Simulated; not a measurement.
Entries from a set of simulations; values are calculated unless marked as measured.

```json
{"subject": "Zr2Fe (I4/mcm): Migdal–Eliashberg transition temperature", "lattice_ang": [[-3.0905, 3.0905, 2.8221], [3.0905, -3.0905, 2.8221], [3.0905, 3.0905, -2.8221]], "atoms": [["Zr", 0.6794, 0.1794, 0.8588], ["Zr", 0.1794, 0.3206, 0.5], ["Zr", 0.3206, 0.8206, 0.1412], ["Zr", 0.8206, 0.6794, 0.5], ["Fe", 0.25, 0.25, 1.0], ["Fe", 0.75, 0.75, 1.0]], "method": "DFT PBEsol, scalar-relativistic, plane waves, PAW; PAW set soft_1", "program": "unnamed code", "settings_of_one_run": "cutoff 420 eV, 6×6×6 k-mesh, Methfessel-Paxton occupations, smearing width 0.2 eV, 12×12×12 scattering mesh, 2×2×2 q-mesh, PAW set soft 1", "cost": "7 runs, 27 min in all on 8 threads of Arm Neoverse V1, shared host (the runs of this entry)", "notes": "This run has no spin polarisation, although Fe can carry a moment. The program’s warnings: phonon interpolation lacks quadrupole term. The resistivity is not converged: the component that moves most changes by 16 % between the two finest meshes at 300 K. By the run’s own test λ is not converged in the fine mesh: it moves by 2 % between the two finest. The run’s transport test calls it not converged in the mesh; ρ(300 K) moves by 16 % in the component that moves most. These meshes are coarse. μ* is a typed number, phonons are harmonic, and spin fluctuations are left out; at μ* = 0.13 McMillan’s formula turns 1 % in λ into about 4.4 % in Tc.", "results": {"meshes": "q 2×2×2, k 6×6×6, scattering 12×12×12", "coupling_constant_lambda": "0.541", "log_mean_phonon_energy_omega_log": "15.2 meV", "allen_dynes_tc_at_mu_star_0p1": "2.94 K", "allen_dynes_tc_at_mu_star_0p13": "1.91 K", "anisotropic_eliashberg_tc_at_mu_star_0p1": "2.94 K", "anisotropic_eliashberg_tc_at_mu_star_0p13": "1.93 K"}}
```

[Logs are printed without paths, hosts, clocks, repeated set-up lines and the standing remarks that a program may print on its own settings, such as how far it seeks lower states.]

[Hosts, paths, dates, database ids (printed as entryN), source tags and the programs' standing remarks are cut or masked in the printed files.]
